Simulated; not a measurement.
**Cs_Sr (−1) in a 54-atom cell of SrO (Fm-3m)**

How does the lattice of SrO (Fm-3m) respond to Cs_Sr at charge −1, and which states lie at the filling edge? The model is a cell of 54 host atoms with 1 Sr taken out and 1 Cs put in.

Program: an electronic-structure code. Level of theory: plane-wave PAW DFT, r2SCAN; relaxation and single points of a defect supercell at fixed charge in a uniform background. Results are calculated unless marked as measured.

### Step 1. Set-up

The cell holds 54 atoms: 26 Sr, 27 O and 1 Cs. Its edges and angles: a = 10.947 Å, b = 10.947 Å, c = 10.947 Å, α = 60.0°, β = 60.0°, γ = 60.0°. It derives from SrO (space group Fm-3m). Nearest the centre at fractional (0.500, 0.500, 0.500): Cs27 at 0.00 Å, O30 at 2.58 Å, O36 at 2.58 Å, O52 at 2.58 Å, O48 at 2.58 Å, O46 at 2.58 Å, O34 at 2.58 Å, Sr11 at 3.65 Å. The cell carries charge −1.

Known beforehand: the electronic dielectric constant, 3.86, and the static one, 21.43, computed on the host (DFPT, PBEsol, on the r2SCAN cell), and a cell off the functional's own equilibrium shifts the ionic part.

The cell's shortest repeat is 10.9 Å.

### Step 2. Geometry, r2SCAN

Each atom starts 0.05 Å or so off its site in a random direction: a symmetric start keeps its symmetry, and would miss off-centre moves and Jahn–Teller distortions. Forces are taken at one point at (¼, ¼, ¼). The cell holds 1 electron more than the neutral one, with a uniform background that keeps it neutral on the whole.

The input, qm1.relax/input.yaml:

```yaml
crystal:
  lattice:
    - [0.0, 7.74040792, 7.74040792]
    - [7.74040792, 0.0, 7.74040792]
    - [7.74040792, 7.74040792, 0.0]
  atoms:
    - { symbol: Sr, position: [0.16666667, 0.16666667, 0.16666667] }
    - { symbol: O, position: [0.0, 0.0, 0.0] }
    - { symbol: Sr, position: [0.16666667, 0.16666667, 0.5] }
    - { symbol: O, position: [0.0, 0.0, 0.33333333] }
    - { symbol: Sr, position: [0.16666667, 0.16666667, 0.83333333] }
    - { symbol: O, position: [0.0, 0.0, 0.66666667] }
    - { symbol: Sr, position: [0.16666667, 0.5, 0.16666667] }
    - { symbol: O, position: [0.0, 0.33333333, 0.0] }
    - { symbol: Sr, position: [0.16666667, 0.5, 0.5] }
    - { symbol: O, position: [0.0, 0.33333333, 0.33333333] }
    - { symbol: Sr, position: [0.16666667, 0.5, 0.83333333] }
    - { symbol: O, position: [0.0, 0.33333333, 0.66666667] }
    - { symbol: Sr, position: [0.16666667, 0.83333333, 0.16666667] }
    - { symbol: O, position: [0.0, 0.66666667, 0.0] }
    - { symbol: Sr, position: [0.16666667, 0.83333333, 0.5] }
    - { symbol: O, position: [0.0, 0.66666667, 0.33333333] }
    - { symbol: Sr, position: [0.16666667, 0.83333333, 0.83333333] }
    - { symbol: O, position: [0.0, 0.66666667, 0.66666667] }
    - { symbol: Sr, position: [0.5, 0.16666667, 0.16666667] }
    - { symbol: O, position: [0.33333333, 0.0, 0.0] }
    - { symbol: Sr, position: [0.5, 0.16666667, 0.5] }
    - { symbol: O, position: [0.33333333, 0.0, 0.33333333] }
    - { symbol: Sr, position: [0.5, 0.16666667, 0.83333333] }
    - { symbol: O, position: [0.33333333, 0.0, 0.66666667] }
    - { symbol: Sr, position: [0.5, 0.5, 0.16666667] }
    - { symbol: O, position: [0.33333333, 0.33333333, 0.0] }
    - { symbol: Cs, position: [0.5, 0.5, 0.5] }
    - { symbol: O, position: [0.33333333, 0.33333333, 0.33333333] }
    - { symbol: Sr, position: [0.5, 0.5, 0.83333333] }
    - { symbol: O, position: [0.33333333, 0.33333333, 0.66666667] }
    - { symbol: Sr, position: [0.5, 0.83333333, 0.16666667] }
    - { symbol: O, position: [0.33333333, 0.66666667, 0.0] }
    - { symbol: Sr, position: [0.5, 0.83333333, 0.5] }
    - { symbol: O, position: [0.33333333, 0.66666667, 0.33333333] }
    - { symbol: Sr, position: [0.5, 0.83333333, 0.83333333] }
    - { symbol: O, position: [0.33333333, 0.66666667, 0.66666667] }
    - { symbol: Sr, position: [0.83333333, 0.16666667, 0.16666667] }
    - { symbol: O, position: [0.66666667, 0.0, 0.0] }
    - { symbol: Sr, position: [0.83333333, 0.16666667, 0.5] }
    - { symbol: O, position: [0.66666667, 0.0, 0.33333333] }
    - { symbol: Sr, position: [0.83333333, 0.16666667, 0.83333333] }
    - { symbol: O, position: [0.66666667, 0.0, 0.66666667] }
    - { symbol: Sr, position: [0.83333333, 0.5, 0.16666667] }
    - { symbol: O, position: [0.66666667, 0.33333333, 0.0] }
    - { symbol: Sr, position: [0.83333333, 0.5, 0.5] }
    - { symbol: O, position: [0.66666667, 0.33333333, 0.33333333] }
    - { symbol: Sr, position: [0.83333333, 0.5, 0.83333333] }
    - { symbol: O, position: [0.66666667, 0.33333333, 0.66666667] }
    - { symbol: Sr, position: [0.83333333, 0.83333333, 0.16666667] }
    - { symbol: O, position: [0.66666667, 0.66666667, 0.0] }
    - { symbol: Sr, position: [0.83333333, 0.83333333, 0.5] }
    - { symbol: O, position: [0.66666667, 0.66666667, 0.33333333] }
    - { symbol: Sr, position: [0.83333333, 0.83333333, 0.83333333] }
    - { symbol: O, position: [0.66666667, 0.66666667, 0.66666667] }
  host:
    repeats: [3, 3, 3]
    atoms:
      - { symbol: Sr, position: [0.5, 0.5, 0.5] }
      - { symbol: O, position: [0.0, 0.0, 0.0] }
total_charge: -1
basis:
  ecutwfc: 500
  xc_grid: 2
hamiltonian:
  xc: r2scan
  pseudopotentials: { kind: paw, paw: { folder: soft_1 } }
kpoints:
  mp_grid: { grid: [1, 1, 1], shift: [0.25, 0.25, 0.25] }
scf:
  occupations: { method: fixed }
  max_iter: 60
output:
  forces: true
  charged_corrections:
    epsilon: 3.86
    static_epsilon: 21.43
    defect_position: [0.5, 0.5, 0.5]
relax:
  f_tol: 0.02
  max_steps: 80
  random_displacement: { amplitude: 0.05, seed: 7611 }
checkpoint:
  write: "../qm1.relax.run"
  compress: false
  write_wavefunctions: true
  write_every: 100000
```

The run is started by

```sh
> dft run input.yaml --threads 4 --pin off --max-ram 15073MiB --backend cpu --events-out ev --progress --plain --runs-dir out
```

Numbers of over 12 decimals in the logs are rounded to 6 here.

Output:

```text
[... repeated set-up lines and file paths are left out, and long positions are rounded to six places ...]
Engine: dft, aarch64-unknown-linux-gnu
Pseudopotentials: kind: paw
Pseudopotential: Sr, paw, valence charge 10, recommended cutoff 500 eV (meta_gga), soft_1/Sr.paw
Pseudopotential: O, paw, valence charge 6, recommended cutoff 500 eV (meta_gga), soft_1/O.paw
Pseudopotential: Cs, paw, valence charge 9, recommended cutoff 500 eV (meta_gga), soft_1/Cs.paw
Functional definition: r2SCAN
  parameter k0 = 0.174
  parameter k1 = 0.065
  parameter a1 = 4.9479
  exchange = r2scan_x(k0 = k0, k1 = k1, a1 = a1)
  correlation = r2scan_c
Crystal: 54 atoms, lattice volume = 927.516 Å³
Basis set: ecut = 500 eV, 23505 PW (Γ), exchange–correlation on 160×160×160 points (8 copies of the dense FFT grid, shifted against one another)
Bands: 270, of which v1, the nominal top of the filled ones, is band 216 counted from 1 (215 counted from 0)
Symmetry: 1 space group operations
k-points: 1
Non-local potential: Sr, projectors of the file, l = 0: 3, l = 1: 2, l = 2: 2
Non-local potential: O, projectors of the file, l = 0: 2, l = 1: 2, l = 2: 1
Non-local potential: Cs, projectors of the file, l = 0: 3, l = 1: 2, l = 2: 2, l = 3: 2
PAW form: soft (Blöchl's): semilocal exchange-correlation on the pseudo side does not see the compensation charge
PAW frozen core: Sr, regenerated for the run's functional (the file was generated under x = pbe(κ = 0.804, μ = 0.219515), c = pbe(β = 0.066725))
PAW frozen core: O, regenerated for the run's functional (the file was generated under x = pbe(κ = 0.804, μ = 0.219515), c = pbe(β = 0.066725))
PAW frozen core: Cs, regenerated for the run's functional (the file was generated under x = pbe(κ = 0.804, μ = 0.219515), c = pbe(β = 0.066725))
PAW one-centre angular grid: Sr, 302 points (default); XC on 160 Gauss nodes
PAW one-centre angular grid: O, 302 points (default); XC on 160 Gauss nodes
PAW one-centre angular grid: Cs, 302 points (default); XC on 160 Gauss nodes
Initial density: superposition of atomic densities (chi_scale 0.1, normalization cell, long waves kept (reshape's long-wave potential 0.03 eV rms))
Initial wavefunctions: pseudopotential atomic-orbital guess
Functional: x = r2scan, c = r2scan; τ floored in thin density (d = 2e-4 eV/Å³)
SCF iter   1: F=—  HF=-113546.329915 eV  |F-HF|=—  |Δ(HF+E_count)|=         —  Δρ=7.59e-2  dr2=4.12e1  dr2_τ=1.83e0  ethr=3.10e-3  ⟨swp⟩=6.0  Hψ=952  notcnv=0  defer=54
preconditioner: auto → Resta (q_TF=auto, 2.402 Å⁻¹)  ε∞=3.2  [insulator: Δε(μ)=3.128 eV  Ē_g=16.103 eV  n_scr=228 (ndim 8)  ℏωp=23.8 eV  f_vac=0.000  ε∞_Penn≈3.2]
SCF iter   2: F=—  HF=-113545.539834 eV  |F-HF|=—  |Δ(HF+E_count)|=   7.90e-1  Δρ=2.98e-2  dr2=1.03e1  dr2_τ=1.44e0  ethr=3.10e-3  ⟨swp⟩=12.0  Hψ=875  notcnv=0  defer=52
SCF iter   3: F=—  HF=-113545.249840 eV  |F-HF|=—  |Δ(HF+E_count)|=   2.90e-1  Δρ=1.55e-2  dr2=2.48e0  dr2_τ=1.12e-1  ethr=2.39e-3  ⟨swp⟩=2.0  Hψ=353  notcnv=0  defer=51
SCF iter   4: F=—  HF=-113546.084697 eV  |F-HF|=—  |Δ(HF+E_count)|=   8.35e-1  Δρ=3.14e-3  dr2=7.39e-2  dr2_τ=1.12e-2  ethr=5.75e-4  ⟨swp⟩=5.0  Hψ=418  notcnv=0  defer=52
SCF iter   5: F=—  HF=-113546.103467 eV  |F-HF|=—  |Δ(HF+E_count)|=   1.88e-2  Δρ=1.35e-3  dr2=1.35e-2  dr2_τ=1.51e-3  ethr=1.71e-5  ⟨swp⟩=6.0  Hψ=487  notcnv=0  defer=52
SCF iter   6: F=—  HF=-113546.101956 eV  |F-HF|=—  |Δ(HF+E_count)|=   1.51e-3  Δρ=4.77e-4  dr2=1.40e-3  dr2_τ=2.35e-4  ethr=3.12e-6  ⟨swp⟩=2.0  Hψ=411  notcnv=0  defer=52
SCF iter   7: F=—  HF=-113546.103994 eV  |F-HF|=—  |Δ(HF+E_count)|=   2.04e-3  Δρ=1.16e-4  dr2=8.70e-5  dr2_τ=8.04e-6  ethr=3.24e-7  ⟨swp⟩=2.0  Hψ=409  notcnv=0  defer=52
SCF iter   8: F=-113546.104004 eV  HF=-113546.104010 eV  |F-HF|=6.77e-6  |Δ(HF+E_count)|=   1.62e-5  Δρ=3.64e-5  dr2=9.67e-6  dr2_τ=1.09e-6  ethr=2.31e-9  ⟨swp⟩=5.0  Hψ=1003  notcnv=0
SCF 1 converged in 8 iterations: F = -113546.104004 eV  dr2 = 9.67e-6
  greatest PAW one-centre occupation: 0.989 electrons in one spin orbital (limit 2), on the Sr atom at site 36 (counted from 0), in its partial waves of l = 0
relax step   1: F+E_penalty+E_count = -113546.10400354 eV  Δ(F+E_penalty+E_count) = +0.000e0 eV  max|allowed force component| = 2.825e0 eV/Å  Δτ_max = 0.0000 Å  (8 SCF iters, dr2 threshold 1.00e-5 eV, accepted)
[... the SCF cycles and remarks between the steps are left out from here to the last step ...]
relax step   2: F+E_penalty+E_count = -113547.86463495 eV  Δ(F+E_penalty+E_count) = -1.761e0 eV  max|allowed force component| = 5.635e-1 eV/Å  Δτ_max = 0.1950 Å  (6 SCF iters, dr2 threshold 1.00e-4 eV, accepted)
relax step   3: F+E_penalty+E_count = -113548.09345000 eV  Δ(F+E_penalty+E_count) = -2.288e-1 eV  max|allowed force component| = 1.130e-1 eV/Å  Δτ_max = 0.0701 Å  (6 SCF iters, dr2 threshold 1.98e-5 eV, accepted)
relax step   4: F+E_penalty+E_count = -113548.10379407 eV  Δ(F+E_penalty+E_count) = -1.034e-2 eV  max|allowed force component| = 5.784e-3 eV/Å  Δτ_max = 0.0120 Å  (6 SCF iters, dr2 threshold 7.98e-7 eV, accepted)
iter 1 solved again at ethr=3.92e-11 eV; its pass at ethr=3.10e-3 eV (dr2=1.69e-7 eV) is discarded
SCF iter   1: F=—  HF=-113548.103794 eV  |F-HF|=—  |Δ(HF+E_count)|=         —  Δρ=4.75e-6  dr2=1.69e-7  dr2_τ=1.32e-8  ethr=3.92e-11  ⟨swp⟩=1.0  Hψ=687  notcnv=0  defer=50
SCF iter   2: F=-113548.103794 eV  HF=-113548.103794 eV  |F-HF|=1.09e-8  |Δ(HF+E_count)|=   3.11e-8  Δρ=2.47e-6  dr2=4.75e-8  dr2_τ=4.61e-9  ethr=2.31e-11  ⟨swp⟩=3.0  Hψ=866  notcnv=0
SCF 5 converged in 2 iterations: F = -113548.103794 eV  dr2 = 4.75e-8
relax step   5: F+E_penalty+E_count = -113548.10379412 eV  Δ(F+E_penalty+E_count) = -4.965e-8 eV  max|allowed force component| = 5.775e-3 eV/Å  Δτ_max = 0.0000 Å  (2 SCF iters, accepted)
NSCF: frozen V_eff on 1 k-points
the search or the solves at the SCF's close may have found levels that the self-consistency loop had missed (the run counts none). By its estimate they hold under 1e-12 electrons; where the run keeps them, the occupations were computed again with them
the band table was solved once a step of the walk had ended and its energy, with any forces and stress, was formed, with the checks that follow a solve (1394 applications of the Hamiltonian). They found nothing against the state; [...]
iter 1 solved again at ethr=1.10e-11 eV; its pass at ethr=3.10e-3 eV (dr2=4.77e-8 eV) is discarded
SCF iter   1: F=—  HF=-113548.103794 eV  |F-HF|=—  |Δ(HF+E_count)|=         —  Δρ=2.47e-6  dr2=4.75e-8  dr2_τ=4.62e-9  ethr=1.10e-11  ⟨swp⟩=1.0  Hψ=751  notcnv=0
SCF iter   2: F=-113548.103794 eV  HF=-113548.103794 eV  |F-HF|=5.44e-9  |Δ(HF+E_count)|=   1.18e-8  Δρ=1.41e-6  dr2=1.86e-8  dr2_τ=9.91e-10  ethr=1.10e-11  ⟨swp⟩=3.0  Hψ=680  notcnv=0
SCF 6 converged in 2 iterations: F = -113548.103794 eV  dr2 = 1.86e-8
NSCF: frozen V_eff on 1 k-points
the band table was solved once a step of the walk had ended and its energy, with any forces and stress, was formed, with the checks that follow a solve (971 applications of the Hamiltonian). They found nothing against the state; [...]
SCF converged after 2 iterations
Free energy (F): -113548.103794 eV
Harris-Foulkes:  -113548.103794 eV  (|F-HF|=5.44e-9)
Internal energy: -113548.103794 eV  (E = F + TS)
E sigma→0 (E₀):  -113548.103794 eV
Fermi energy:    7.940890 eV
--- Per-component energies (eV) ---
  E_band       = -1812.531006
  E_kinetic    = 10888.827512
  E_local      = -23585.768129  (includes V_loc(G=0)·N_el)
  E_nonlocal   = 7469.481634
  E_hartree    = 6388.218957
  E_xc         = -6445.532597
  E_vxc        = -7446.145289  (∫ρ·V_xc dr)
  E_paw        = -80036.244780  (= ΣΔE_a)
  E_vpaw       = -2340.704179  (= ΣTr[D̂ρ^β])
  E_aug_tail   = 0.007276  (compensation charges beyond the density's cutoff)
  E_vtau       = 425.333288  (kinetic-family band-sum trace: ∫τ·v_τ [+ j·A + Jᵃ·Aᵃ] dr)
  E_ewald      = -28222.484197
  E_core_change = -4.609471  (= ΣΔE_core)
  E_smearing   = -0.000000  (= −TS)
  E_closure    = 0.000000  (closes the sum)
  E_deformation_potential = -18.672093  (in the stress; not in F)
  Σ components = -113548.103794   (vs F -113548.103794, Δ=0.00e0)
--- Forces (eV/Å), atoms counted from 1 ---
  atom   1  Sr     0.00052644     0.00128704     0.00130702
  atom   2  O     -0.00345235    -0.00000417    -0.00208539
  [... 6 atoms left out ...]
  atom   9  Sr     0.00015855     0.00145461     0.00308566
  [... 1 atom left out ...]
  atom  11  Sr    -0.00038196     0.00156618     0.00193867
  [... 3 atoms left out ...]
  atom  15  Sr     0.00043267     0.00229864     0.00064480
  [... 11 atoms left out ...]
  atom  27  Cs    -0.00122943     0.00041772     0.00046582
  [... 2 atoms left out ...]
  atom  30  O      0.00151585    -0.00002341     0.00508288
  [... 3 atoms left out ...]
  atom  34  O     -0.00040916     0.00581356    -0.00131100
  [... 1 atom left out ...]
  atom  36  O     -0.00293282    -0.00233146    -0.00101554
  [... 9 atoms left out ...]
  atom  46  O      0.00531757    -0.00131310     0.00017952
  [... 1 atom left out ...]
  atom  48  O     -0.00078764    -0.00402167    -0.00163814
  [... 3 atoms left out ...]
  atom  52  O     -0.00002242    -0.00069721    -0.00454563
  [... 2 atoms left out ...]
  max |Σ_I F_I| component: 3.35e-3 eV/Å
--- Charged-cell corrections in eV (Makov–Payne, q = -1.000 e, ε = 21.430) ---
  F (periodic)     = -113548.103794  (uncorrected; the corrections below are reported, never added to it)
  E_corr1          = +0.099502  (monopole, q²α_M/2εL)
  F Makov-Payne    = -113548.004292  (F + E_corr1; no measured alignment; for a localised charge, not one spread in a band: unchecked)
  no potential alignment in this run, which stands beside a crystal: run the host's input off dft write-host-input, and read the two finished runs by dft place-levels (neither reads a slab, a wire or a sheet, whose cell leaves a vacuum)
--- Band table (eV) ---
  k-point 0: bands = ["-25.8546", "-25.8220", "-25.7881", "-25.7880", [... 262 left out ...] "15.6383", "15.6841", "15.6842", "15.7434"]
--- Relaxed structure (5 steps of the walk, 5 accepted, 0 SCFs on fresh bases) ---
  F+E_penalty+E_count = -113548.10379412 eV   max|allowed force component| = 5.775e-3 eV/Å
  atoms:
    - { symbol: Sr, position: [0.165710, 0.167515, 0.166305] }
    - { symbol: O, position: [-0.000562, 0.001293, 5.4004096236594235e-5] }
    [... 6 atoms left out ...]
    - { symbol: Sr, position: [0.166614, 0.501225, 0.500043] }
    [... 1 atom left out ...]
    - { symbol: Sr, position: [0.166600, 0.501215, 0.832900] }
    [... 3 atoms left out ...]
    - { symbol: Sr, position: [0.166592, 0.834080, 0.500027] }
    [... 11 atoms left out ...]
    - { symbol: Cs, position: [0.499358, 0.501243, 0.500057] }
    [... 2 atoms left out ...]
    - { symbol: O, position: [0.317664, 0.319365, 0.681889] }
    [... 3 atoms left out ...]
    - { symbol: O, position: [0.317643, 0.683178, 0.318177] }
    [... 1 atom left out ...]
    - { symbol: O, position: [0.317678, 0.683008, 0.681897] }
    [... 9 atoms left out ...]
    - { symbol: O, position: [0.681394, 0.319375, 0.318258] }
    [... 1 atom left out ...]
    - { symbol: O, position: [0.681280, 0.319434, 0.681817] }
    [... 3 atoms left out ...]
    - { symbol: O, position: [0.681269, 0.683016, 0.318176] }
    [... 2 atoms left out ...]
```

Run time: 92 s. Hardware: 4 threads of Arm Neoverse V2, shared host; peak memory 2.3 GiB.

The steps of the relaxation:

```
step  energy less that of the first step (eV)  largest force component (eV/Å)
   1                                   0.0000                          2.8245
   2                                  -1.7606                          0.5635
   3                                  -1.9894                          0.1130
   4                                  -1.9998                          0.0058
   5                                  -1.9998                          0.0058
```

The atoms that moved most (Å, from the sites as typed, ahead of the random displacement, the mean shift of all atoms taken out):

```
atom      dx      dy      dz  length
 O34   0.001  -0.235   0.001   0.235
 O30   0.000   0.000  -0.235   0.235
 O36   0.235   0.001   0.000   0.235
 O46  -0.235   0.001   0.001   0.235
 O48   0.000   0.234   0.000   0.234
 O52  -0.001   0.000   0.234   0.234
Sr17   0.030   0.001   0.001   0.030
Sr13   0.000  -0.030  -0.001   0.030
```

The largest force component ends at 0.0058 eV/Å, within the tolerance of 0.02 eV/Å. The energy fell by 2.00 eV, counted from the randomly displaced start.

Neighbours of Cs27 at the end:

```
atom  distance (Å)
 O30         2.814
 O34         2.814
 O36         2.814
 O46         2.815
 O48         2.815
 O52         2.815
 Sr9         3.643
Sr25         3.643
Sr11         3.643
Sr15         3.643
Sr33         3.643
Sr21         3.643
Sr45         3.643
Sr29         3.643
Sr23         3.644
Sr43         3.644
```

(Part 1 of 2 ends here.)

[Logs are printed without paths, hosts, clocks, repeated set-up lines and the standing remarks that a program may print on its own settings, such as how far it seeks lower states.]

[Hosts, paths, dates, database ids (printed as entryN), source tags and the programs' standing remarks are cut or masked in the printed files.]

[A defect's name tells the site on which it was built; relaxed atoms can leave that site.]

[For some hosts the program warned that the k-mesh of the response run may be too coarse for force constants and the static dielectric constant; such warnings are not shown here.]
